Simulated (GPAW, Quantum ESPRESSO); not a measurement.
# F K ELNES/XANES of CaF2 (Fluorite, Fm-3m) from DFT, part 4 of 4

Do two independent programs agree on the F K edge of CaF2 (Fluorite, Fm-3m)? The same cell and functional are run with XSpectra and with GPAW.

Quantum ESPRESSO 7.5 and GPAW 26.7.0; core-hole supercells, plane-wave PAW PBE.

So far. Step 12 (The field without a hole (GPAW)): The mesh shows a gap of 7.28 eV, so the hole is first treated in a charged cell, without the excited electron. Step 13 (Spectrum without a core hole, F atom 2 (GPAW)): Main maxima below 24 eV (height): 1.3 eV (1.36), 3.6 eV (2.71), 7.6 eV (1.19), 10.3 eV (1.43) and 17.9 eV (1.07). 

## 15. Spectrum with FCH, F atom 2 (GPAW)

Level of this step: X-ray absorption from dipole matrix elements to empty bands, plane-wave PAW PBE (GPAW).

The holes are 5.5 Å apart. The excited electron is left out and a uniform background balances the charge. After the field has converged, empty bands are computed with the density fixed and the dipole matrix elements are summed.

xas.py

```python
import numpy as np
from ase import Atoms
from ase.parallel import parprint, paropen
from gpaw import GPAW, PW, FermiDirac, Mixer, MixerDif, setup_paths
from gpaw.test import gen
setup_paths.insert(0, '.')
gen('F', name='fch1s', xcname='PBE', corehole=(1, 0, 1), write_xml=True)
from gpaw.mpi import world
world.barrier()

atoms = Atoms('Ca4F8',
    cell=[[0, -5.462, 0],
     [-5.462, 0, 0],
     [0, 0, -5.462]],
    scaled_positions=[[0, 0, 0],
     [0.5, 0, 0.5],
     [0, 0.5, 0.5],
     [0.5, 0.5, 0],
     [0.25, 0.25, 0.25],
     [0.75, 0.25, 0.75],
     [0.25, 0.75, 0.75],
     [0.75, 0.75, 0.25],
     [0.75, 0.75, 0.75],
     [0.25, 0.75, 0.25],
     [0.75, 0.25, 0.25],
     [0.25, 0.25, 0.75]],
    pbc=True)
atoms.calc = calc = GPAW(legacy_gpaw=True, mode=PW(500), xc='PBE', setups={4: 'fch1s'},
    kpts={'size': (4, 4, 4), 'gamma': True}, occupations=FermiDirac(0.02),
    charge=0, mixer=Mixer(0.1, 5, 50), maxiter=150,
    convergence={'density': 0.0001}, txt='scf.txt')
energy = atoms.get_potential_energy() + calc.get_reference_energy()
ef = calc.get_fermi_level()
out = dict(energy=energy, fermi=ef, forces=atoms.get_forces().tolist())
parprint(f'all-electron energy {energy:.4f} eV, Fermi level {ef:.4f} eV')
ev = np.array([[calc.get_eigenvalues(k, s) for k in range(len(calc.get_ibz_k_points()))] for s in range(calc.get_number_of_spins())])
out['homo'], out['lumo'], out['counts'] = ev[ev < ef].max(), ev[ev > ef].min(), sorted(set((ev < ef).sum((0, 2)).tolist()))
out['filled'] = (ev[:, 0] < ef).sum(1).tolist()

from ase.units import Ha
from gpaw.xas import dipole_matrix_elements
nb = int(calc.get_number_of_electrons() / 2) + 100
top, nb = nb, nb + 8 + nb // 12
nscf = calc.fixed_density(kpts={'size': (4, 4, 4), 'gamma': True}, nbands=nb,
    convergence={'bands': top, 'eigenstates': 1e-5}, maxiter=60, txt='nscf.txt')
cell = atoms.cell.array
ops = [cell.T @ U.T @ np.linalg.inv(cell.T) for U in nscf.wfs.kd.symmetry.op_scc]
filled = [48]  # bands filled in the ground state, by spin
E = np.arange(-6, 34, 0.1)
fwhm = np.interp(E, [4, 25], [0.9, 3.5])
Y, X, zero, highest = 0, 0, 1e9, 1e9
for spin in range(nscf.get_number_of_spins()):
    wfs = nscf.wfs
    A = dipole_matrix_elements(wfs.setups[4])
    eps = np.zeros((wfs.kd.nibzkpts, nb))
    d = np.zeros((3, A.shape[1], wfs.kd.nibzkpts, nb), complex)
    for kpt in wfs.kpt_u:
        if kpt.s == spin and 4 in kpt.P_ani:
            eps[kpt.k] = kpt.eps_n * Ha
            d[:, :, kpt.k] = (kpt.weight * wfs.nspins / 2) ** 0.5 * np.inner(A, kpt.P_ani[4])
    world.sum(eps)
    world.sum(d)
    T = np.einsum('amkn,bmkn->abkn', d, d.conj()).real
    T = sum(np.einsum('ai,ijkn,bj->abkn', R, T, R) for R in ops) / len(ops)
    empty = np.ones_like(eps, bool) & (np.arange(nb) >= filled[spin])
    zero, highest = min(zero, eps[empty].min()), min(highest, eps[:, top - 1].min())
    lines = [(eps, T, empty)] if spin == 0 else lines + [(eps, T, empty)]
for eps, T, empty in lines:
    f = np.einsum('aakn->akn', T).reshape(3, -1)
    x = eps.ravel() - zero
    w = np.interp(x, E, fwhm) / 2.35482
    g = np.exp(-0.5 * ((E[:, None] - x) / w) ** 2) / (w * (2 * np.pi) ** 0.5)
    Y = Y + (f * empty.ravel()) @ g.T
    X = X + (f * ~empty.ravel()) @ g.T
out.update(E=E.round(2).tolist(), xas=Y.tolist(), xes=X.tolist(), zero=zero, valid=highest - zero, nk=len(eps), nb=nb)
for i in range(0, len(E), 10):
    parprint(f'{E[i]:7.2f}', *(f'{v:10.3e}' for v in Y[:, i]))
import json
with paropen('out.json', 'w') as f:
    json.dump(out, f)
```

Launch:

```bash
$ OMP_NUM_THREADS=1 mpirun -n 4 gpaw python xas.py
```

Numbers of over 12 decimals in the logs are rounded to 6 here.

The program printed:

```text
Input parameters:
  convergence: {density: 0.0001}
  kpts: {gamma: True,
         size: (4, 4, 4)}
  maxiter: 150
  mixer: {backend: pulay,
          beta: 0.1,
          method: separate,
          nmaxold: 5,
          weight: 50}
  mode: {ecut: 500.0,
         name: pw}
  occupations: {fixmagmom: False,
                name: fermi-dirac,
                width: 0.02}
  setups: {4: fch1s}
  xc: PBE

Initialize ...

[... PAW data sets ...]

Reference energy: -95048.078399  # eV

Spin-paired calculation

[... convergence settings ...]
Symmetries present (total): 6
  [... symmetry matrices ...]

64 k-points: 4 x 4 x 4 Monkhorst-Pack grid + [1/8,1/8,1/8]
13 k-points in the irreducible part of the Brillouin zone
       k-points in crystal coordinates                weights
   0:     0.00000000    0.00000000    0.00000000          1/64
   1:     0.25000000    0.00000000   -0.25000000          6/64
   2:     0.25000000    0.00000000    0.00000000          6/64
   3:     0.25000000    0.25000000   -0.25000000          6/64
   4:     0.25000000    0.25000000    0.00000000          6/64
   5:     0.25000000    0.25000000    0.25000000          2/64
   6:     0.50000000    0.00000000    0.00000000          3/64
   7:     0.50000000    0.25000000   -0.25000000          6/64
   8:     0.50000000    0.25000000    0.00000000         12/64
   9:     0.50000000    0.25000000    0.25000000          6/64
          ...
  12:     0.50000000    0.50000000    0.50000000          1/64

Wave functions: Plane wave expansion
  Cutoff energy: 500.000 eV
  Number of coefficients (min, max): 4116, 4224
  Pulay-stress correction: 0.000000 eV/Ang^3 (de/decut=0.000000)
  Using FFTW library
  Wavefunction extrapolation:
    Improved wavefunction reuse through dual PAW basis

Occupation numbers: Fermi-Dirac:
  width: 0.0200  # eV

Eigensolver
   Davidson(niter=2)

Densities:
  Coarse grid: 30*30*30 grid
  Fine grid: 60*60*60 grid
  Total Charge: 1.000000

Density mixing:
  Method: separate
  Backend: pulay
  Linear mixing parameter: 0.1
  old densities: 5
  Width of damping distribution: 1.1
  Damping of long wavelength oscillations: 50

[... Hamiltonian set-up ...]
Number of atoms: 12
Number of atomic orbitals: 52
Number of bands in calculation: 52
Number of valence electrons: 96
Bands to converge: occupied

... initialized

Initializing position-dependent things.

Density initialized from atomic densities
Creating initial wave functions:
  52 bands from LCAO basis set

                    Ca
           Ca
         F      F
             Ca
       F      F
                  Ca
         F      F
       F      F

Atomic positions and initial magnetic moments

Positions:
   0 Ca     0.000000    0.000000    0.000000    ( 0.0000,  0.0000,  0.0000)
   1 Ca     0.000000   -2.731000   -2.731000    ( 0.0000,  0.0000,  0.0000)
   2 Ca    -2.731000    0.000000   -2.731000    ( 0.0000,  0.0000,  0.0000)
   3 Ca    -2.731000   -2.731000    0.000000    ( 0.0000,  0.0000,  0.0000)
   4 F     -1.365500   -1.365500   -1.365500    ( 0.0000,  0.0000,  0.0000)
   5 F     -1.365500   -4.096500   -4.096500    ( 0.0000,  0.0000,  0.0000)
   6 F     -4.096500   -1.365500   -4.096500    ( 0.0000,  0.0000,  0.0000)
   7 F     -4.096500   -4.096500   -1.365500    ( 0.0000,  0.0000,  0.0000)
   8 F     -4.096500   -4.096500   -4.096500    ( 0.0000,  0.0000,  0.0000)
   9 F     -4.096500   -1.365500   -1.365500    ( 0.0000,  0.0000,  0.0000)
  10 F     -1.365500   -4.096500   -1.365500    ( 0.0000,  0.0000,  0.0000)
  11 F     -1.365500   -1.365500   -4.096500    ( 0.0000,  0.0000,  0.0000)

Unit cell:
           periodic     x           y           z      points  spacing
  1. axis:    yes    0.000000   -5.462000    0.000000    30     0.1821
  2. axis:    yes   -5.462000    0.000000    0.000000    30     0.1821
  3. axis:    yes    0.000000    0.000000   -5.462000    30     0.1821

  Lengths:   5.462000   5.462000   5.462000
  Angles:   90.000000  90.000000  90.000000

Effective grid spacing dv^(1/3) = 0.1821

iter:   1   -93.591857
iter:   2   -91.203551   -0.92  -1.18
iter:   3   -88.375694   -0.51  -1.27
iter:   4   -88.563362   -0.94  -1.47
iter:   5   -88.531414   -1.16  -1.67
iter:   6   -88.463714   -1.94  -2.06
iter:   7   -88.445105   -2.52  -2.51
iter:   8   -88.419430c  -2.65  -2.44
iter:   9   -88.424949c  -3.48  -3.00
iter:  10   -88.419541c  -3.24  -2.75
iter:  11   -88.419766c  -3.96  -3.42
iter:  12   -88.419647c  -5.06  -3.58
iter:  13   -88.419723c  -4.81  -3.75
iter:  14   -88.419639c  -5.23  -3.73
iter:  15   -88.419675c  -4.87  -4.18c
iter:  16   -88.419633c  -5.57  -3.82
iter:  17   -88.419633c  -6.63  -4.61c
iter:  18   -88.419633c  -7.00  -4.75c
iter:  19   -88.419633c  -7.16  -4.66c
iter:  20   -88.419633c  -8.33c -4.95c

Converged after 20 iterations.

Dipole moment: (0.791039, 0.791039, 0.791039) |e|*Ang

Energy contributions relative to reference atoms: (reference = -95048.078399)

Kinetic:        +75.048496
Potential:      -87.688604
External:        +0.000000
XC:             -75.461635
Entropy (-ST):   -0.000000
Local:           -0.317891
SIC:             +0.000000
--------------------------
Free energy:    -88.419633
Extrapolated:   -88.419633

Showing only first 2 kpts
 Kpt  Band  Eigenvalues  Occupancy
  0    46      1.55250    2.00000
  0    47      1.55250    2.00000
  0    48      8.02524    0.00000
  0    49      9.08925    0.00000

  1    46      1.25780    2.00000
  1    47      1.54116    2.00000
  1    48      8.85258    0.00000
[...]
Fermi level: 3.48388

Gap: 6.473 eV
Transition (v -> c):
  (s=0, k=0, n=47, [0.00, 0.00, 0.00]) -> (s=0, k=0, n=48, [0.00, 0.00, 0.00])
No difference between direct/indirect transitions

Forces in eV/Ang:
  0 Ca    1.39468    1.39468    1.39468
  1 Ca    1.39468   -1.39468   -1.39468
  2 Ca   -1.39468    1.39468   -1.39468
  3 Ca   -1.39468   -1.39468    1.39468
  4 F    -0.00000   -0.00000   -0.00000
  5 F    -0.00000    0.00000    0.00000
  6 F     0.00000   -0.00000    0.00000
  7 F     0.00000    0.00000   -0.00000
  8 F     0.00000    0.00000    0.00000
  9 F     0.00000   -0.00000   -0.00000
 10 F    -0.00000    0.00000   -0.00000
 11 F    -0.00000   -0.00000    0.00000
Scalar-relativistic atomic PBE calculation for F (Fluorine, Z=9)
Core hole in 1s state (1s occupation: 1.0)
300 radial gridpoints.
|------------------------------------------------|
|------------------------------------------------|
[... the atom generator's iteration count ...]

Energy contributions:
-------------------------
Kinetic:      +73.588488
XC:            -7.935782
Potential:   -139.373169
-------------------------
Total:        -73.720463

state      eigenvalue         ekin         rmax
-----------------------------------------------
1s^1.0 :   -27.692732    39.310127        0.112
2s^2.0 :    -1.892673     5.152084        0.708
2p^5.0 :    -1.207400     4.794839        0.607
-----------------------------------------------
(units: Bohr and Hartree)

Generating PAW setup
Kinetic energy of the core from tauc = 39.350845
Cutoffs:
rc(s)=1.200
rc(p)=1.200
rc(d)=1.200
rc(vbar)=1.080
rc(comp)=1.200
rc(nct)=1.200

Kinetic energy of the core states: 39.310127
Charge: 1.0
Core electrons: 1.0
Valence electrons: 7.0
Pseudo-core charge: 0.000097
Shape function alpha=6.944
Pseudo-electron charge 5.400158
state    eigenvalue         norm
--------------------------------
2s(2) :    -1.892673     1.038845
*s    :    -0.892673
2p(5) :    -1.207400     0.664474
*p    :    -0.207400
*d    :     0.000000
--------------------------------

Diagonalizing with gridspacing h=0.050

state   all-electron     PAW
-------------------------------
2s:      -1.892673    -1.894840
2p:      -1.207400    -1.210195
*d:                   -0.059772
*f:                   -0.013415
-------------------------------
all-electron energy -95136.4980 eV, Fermi level 3.4839 eV
[...]
31.00  4.510e-05  4.510e-05  4.510e-05
  32.00  4.245e-05  4.245e-05  4.245e-05
  33.00  3.868e-05  3.868e-05  3.868e-05
```

Hardware: 4 MPI ranks of Arm Neoverse V2, shared host.

The F K spectrum, F atom 2, full core hole (charged cell) (energy from the lowest empty level; intensity scaled to a mean of 1 over the first 20 eV):

```csv
E (eV),intensity
-2.0,0.00
-1.4,0.00
-0.8,0.00
-0.2,0.01
0.4,0.14
1.0,1.22
1.6,2.08
2.2,0.98
2.8,1.53
3.4,2.61
4.0,1.26
4.6,0.39
5.2,0.45
5.8,0.44
6.4,0.67
7.0,1.35
7.6,1.57
8.2,1.19
8.8,0.97
9.4,1.07
10.0,1.21
10.6,1.17
11.2,0.96
11.8,0.79
12.4,0.75
13.0,0.77
13.6,0.77
14.2,0.77
14.8,0.79
15.4,0.81
16.0,0.83
16.6,0.89
17.2,0.99
17.8,1.07
18.4,1.03
19.0,0.89
19.6,0.72
20.2,0.59
20.8,0.50
21.4,0.44
22.0,0.42
22.6,0.42
23.2,0.46
23.8,0.54
24.4,0.67
25.0,0.82
25.6,0.98
26.2,1.14
26.8,1.28
27.4,1.40
28.0,1.48
28.6,1.52
29.2,1.51
```

Main maxima below 24 eV (height): 1.5 eV (2.16), 3.4 eV (2.61), 7.5 eV (1.60), 10.2 eV (1.22) and 17.9 eV (1.07). 

The hole costs E(hole) − E(ground) = 688.05 eV, and the lowest empty level of the hole cell on the spectrum's mesh lies at 8.02 eV, which puts the zero at 696.07 eV. With the free-atom term of -9.97 eV for this edge, the photon energy is 686.10 eV.

## 16. Excitation energy, F atom 2 (GPAW)

With the excited electron kept in the cell the system stays neutral, and the energy difference is an excitation energy by itself. In a small cell that electron takes up a good share of the lowest empty band, or all of one, which shifts the value from the true onset.

Changed against the first core-hole run: core hole to XCH, with the smearing that suits a partly filled band.

scf.py

```python
import numpy as np
from ase import Atoms
from ase.parallel import parprint, paropen
from gpaw import GPAW, PW, FermiDirac, Mixer, MixerDif, setup_paths
from gpaw.test import gen
setup_paths.insert(0, '.')
gen('F', name='fch1s', xcname='PBE', corehole=(1, 0, 1), write_xml=True)
from gpaw.mpi import world
world.barrier()

atoms = Atoms('Ca4F8',
    cell=[[0, -5.462, 0],
     [-5.462, 0, 0],
     [0, 0, -5.462]],
    scaled_positions=[[0, 0, 0],
     [0.5, 0, 0.5],
     [0, 0.5, 0.5],
     [0.5, 0.5, 0],
     [0.25, 0.25, 0.25],
     [0.75, 0.25, 0.75],
     [0.25, 0.75, 0.75],
     [0.75, 0.75, 0.25],
     [0.75, 0.75, 0.75],
     [0.25, 0.75, 0.25],
     [0.75, 0.25, 0.25],
     [0.25, 0.25, 0.75]],
    pbc=True)
atoms.calc = calc = GPAW(legacy_gpaw=True, mode=PW(500), xc='PBE', setups={4: 'fch1s'},
    kpts={'size': (4, 4, 4), 'gamma': True}, occupations=FermiDirac(0.04),
    charge=-1, mixer=Mixer(0.1, 5, 50), maxiter=150,
    convergence={'density': 0.0001}, txt='scf.txt')
energy = atoms.get_potential_energy() + calc.get_reference_energy()
ef = calc.get_fermi_level()
out = dict(energy=energy, fermi=ef, forces=atoms.get_forces().tolist())
parprint(f'all-electron energy {energy:.4f} eV, Fermi level {ef:.4f} eV')
ev = np.array([[calc.get_eigenvalues(k, s) for k in range(len(calc.get_ibz_k_points()))] for s in range(calc.get_number_of_spins())])
out['homo'], out['lumo'], out['counts'] = ev[ev < ef].max(), ev[ev > ef].min(), sorted(set((ev < ef).sum((0, 2)).tolist()))
out['filled'] = (ev[:, 0] < ef).sum(1).tolist()
import json
with paropen('out.json', 'w') as f:
    json.dump(out, f)
```

Launch:

```bash
$ OMP_NUM_THREADS=1 mpirun -n 4 gpaw python scf.py
```

The program printed:

```text
Input parameters:
  charge: -1
  convergence: {density: 0.0001}
  kpts: {gamma: True,
         size: (4, 4, 4)}
  maxiter: 150
  mixer: {backend: pulay,
          beta: 0.1,
          method: separate,
          nmaxold: 5,
          weight: 50}
  mode: {ecut: 500.0,
         name: pw}
  occupations: {fixmagmom: False,
                name: fermi-dirac,
                width: 0.04}
  setups: {4: fch1s}
  xc: PBE

[...]
--------------------------------
2s(2) :    -1.892673     1.038845
*s    :    -0.892673
2p(5) :    -1.207400     0.664474
*p    :    -0.207400
*d    :     0.000000
--------------------------------

Diagonalizing with gridspacing h=0.050

state   all-electron     PAW
-------------------------------
2s:      -1.892673    -1.894840
2p:      -1.207400    -1.210195
*d:                   -0.059772
*f:                   -0.013415
-------------------------------
all-electron energy -95127.8027 eV, Fermi level 8.8677 eV
[key lines of the parts left out:]
Converged after 23 iterations.
Dipole moment: (0.617995, 0.617995, 0.617995) |e|*Ang
Free energy:    -79.735164
Fermi level: 8.86770
```

Hardware: 4 MPI ranks.

The total-energy difference is 696.74 eV. With the free-atom term of -9.97 eV for this edge, the photon energy is 686.77 eV.

## 17. The two programs side by side

The line shapes differ (Lorentzian half width 0.4 eV up to 4 eV, rising linearly to 1.75 eV at 25 eV (not a setting of the program: the run's 0.4 eV curve was folded afterwards with a further Lorentzian above 4 eV), against Gaussian full width 0.9 eV up to 4 eV, rising linearly to 3.5 eV at 25 eV), so both get a further Gaussian of 1.5 eV full width before they are compared; the Lorentzian tails remain.

```csv
E (eV),XSpectra,GPAW
-2.00,0.08,0.00
-1.25,0.12,0.00
-0.50,0.22,0.05
0.25,0.52,0.37
1.00,1.10,1.07
1.75,1.45,1.46
2.50,1.56,1.56
3.25,1.73,1.78
4.00,1.45,1.34
4.75,0.94,0.67
5.50,0.76,0.51
6.25,0.88,0.74
7.00,1.14,1.16
7.75,1.24,1.31
8.50,1.14,1.16
9.25,1.08,1.09
10.00,1.09,1.13
10.75,1.02,1.07
11.50,0.91,0.90
12.25,0.83,0.79
13.00,0.80,0.77
13.75,0.79,0.77
14.50,0.78,0.78
15.25,0.79,0.81
16.00,0.80,0.85
16.75,0.82,0.92
17.50,0.85,1.00
18.25,0.83,1.00
19.00,0.74,0.87
19.75,0.65,0.70
20.50,0.58,0.56
21.25,0.54,0.47
22.00,0.52,0.43
22.75,0.52,0.45
23.50,0.56,0.52
24.25,0.63,0.65
25.00,0.71,0.83
25.75,0.80,1.02
26.50,0.87,1.20
27.25,0.92,1.36
28.00,0.96,1.46
28.75,0.96,1.50
29.50,0.93,1.50
```

```csv
,XSpectra,GPAW
k mesh of the spectrum,4×4×4,4×4×4
cutoff (eV),776,500
"highest intensity below 16 eV after the common broadening, eV (height)",3.3 (1.74),3.2 (1.78)
"zero, corrected photon energy (eV)",686.0,686.1
"core time, hole field and spectrum",6.1 min,–
```

## 18. What the core hole does

XSpectra's curves. Both curves are counted from their own zero, so only the shift of weight within the empty states shows.

```csv
E (eV),no hole,FCH
-2.0,0.05,0.06
-1.0,0.08,0.10
0.0,0.19,0.23
1.0,0.95,1.10
2.0,0.91,1.29
3.0,1.36,1.72
4.0,1.86,1.36
5.0,0.73,0.63
6.0,0.60,0.61
7.0,1.03,1.31
8.0,1.20,1.25
9.0,0.99,0.96
10.0,1.44,1.20
11.0,1.25,1.08
12.0,0.98,0.76
13.0,0.64,0.78
14.0,0.76,0.80
15.0,0.85,0.79
16.0,0.82,0.71
17.0,0.88,0.77
18.0,1.18,1.33
19.0,0.77,0.71
20.0,0.83,0.55
21.0,0.48,0.46
22.0,0.31,0.44
23.0,0.35,0.33
24.0,0.33,0.49
25.0,0.46,0.78
26.0,0.77,1.09
27.0,0.54,0.90
28.0,0.95,1.39
29.0,1.24,1.25
30.0,0.87,0.93
31.0,0.72,0.89
32.0,0.91,0.86
```

With each curve scaled to its own mean, the area from −2 to 6 eV with the hole is 7.1 against 6.5, and the centre of weight from −1 to 20 eV moves by -0.5 eV (first and strongest maxima below 20 eV: 1.3 eV (1.22), 3.7 eV (2.30), 10.3 eV (1.46) and 18.3 eV (1.24) without the hole, 1.4 eV (1.92), 3.4 eV (2.28) and 7.4 eV (1.65) with it); the shape changes all the same, by 22 % r.m.s.

## 19. Summary of results

| Quantity | Value |
| --- | --- |
| absorber and edge | F K, atom 2 of the ground-state input (counted from 1) |
| surroundings | 4 Ca at 2.37 Å (tetrahedral, site symmetry -43m) |
| highest intensity below 16 eV (XSpectra, narrow line) | 3.4 eV above the zero, height 2.28 |
| photon energy of the zero, with the added terms | 686.0 eV (raw 696.0 eV; uncertain by a few eV) |

The two programs agree closely: 10 % r.m.s. remains over the first 14 eV after a relative shift of 0.0 eV, and their photon-energy zeros differ by 0.1 eV. What differs may come from the PAW partial waves, meshes, cutoffs and line shapes. In XSpectra the F K edge of atom 2, with 4 Ca at 2.37 Å (tetrahedral, site symmetry -43m), has its highest intensity of the first 16 eV at 3.4 eV above the zero, near 689 eV in photon energy (uncertain by a few eV), 2.3 times the mean level of the first 20 eV (Lorentzian half width 0.4 eV). In XSpectra: With each curve scaled to its own mean, the area from −2 to 6 eV with the hole is 7.1 against 6.5, and the centre of weight from −1 to 20 eV moves by -0.5 eV (first and strongest maxima below 20 eV: 1.3 eV (1.22), 3.7 eV (2.30), 10.3 eV (1.46) and 18.3 eV (1.24) without the hole, 1.4 eV (1.92), 3.4 eV (2.28) and 7.4 eV (1.65) with it); the shape changes all the same, by 22 % r.m.s. In GPAW: With each curve scaled to its own mean, the area from −2 to 6 eV with the hole is 6.6 against 6.3, and the centre of weight from −1 to 20 eV moves by -0.4 eV (first and strongest maxima below 20 eV: 1.3 eV (1.36), 3.6 eV (2.71) and 10.3 eV (1.43) without the hole, 1.5 eV (2.16), 3.4 eV (2.61) and 7.5 eV (1.60) with it); the shape changes all the same, by 24 % r.m.s. In XSpectra the neutral-cell energy lies +0.7 eV from the charged-cell zero, a gap made of the charged-cell error and of where the added electron settles. In GPAW the neutral-cell energy lies +0.7 eV from the charged-cell zero, a gap made of the charged-cell error and of where the added electron settles. The holes are only 5.5 Å apart, so the shape is probably not converged with cell size; no larger cell was run here. Lifetime broadening is put in by hand, and intensities beyond about 20 eV depend on it and on the partial waves; weight that the partial waves miss at high energy is lost. The structure is a published determination, not relaxed.

[Banner, clock and machine lines of the logs are left out without a mark of their own.]

[Logs are printed without paths, hosts, clocks, repeated set-up lines and the standing remarks that a program may print on its own settings, such as how far it seeks lower states.]

[Hosts, paths, dates, database ids (printed as entryN), source tags and the programs' standing remarks are cut or masked in the printed files.]

[Lists of maxima count a maximum above −3 eV only where it reaches 4 % of the highest in the window and stands out from its surroundings by 2 % of it (1.5 % where it reaches 55 %); shoulders and weaker maxima are passed over, and of the rest the first, up to two pre-edge ones and the few strongest are named.]
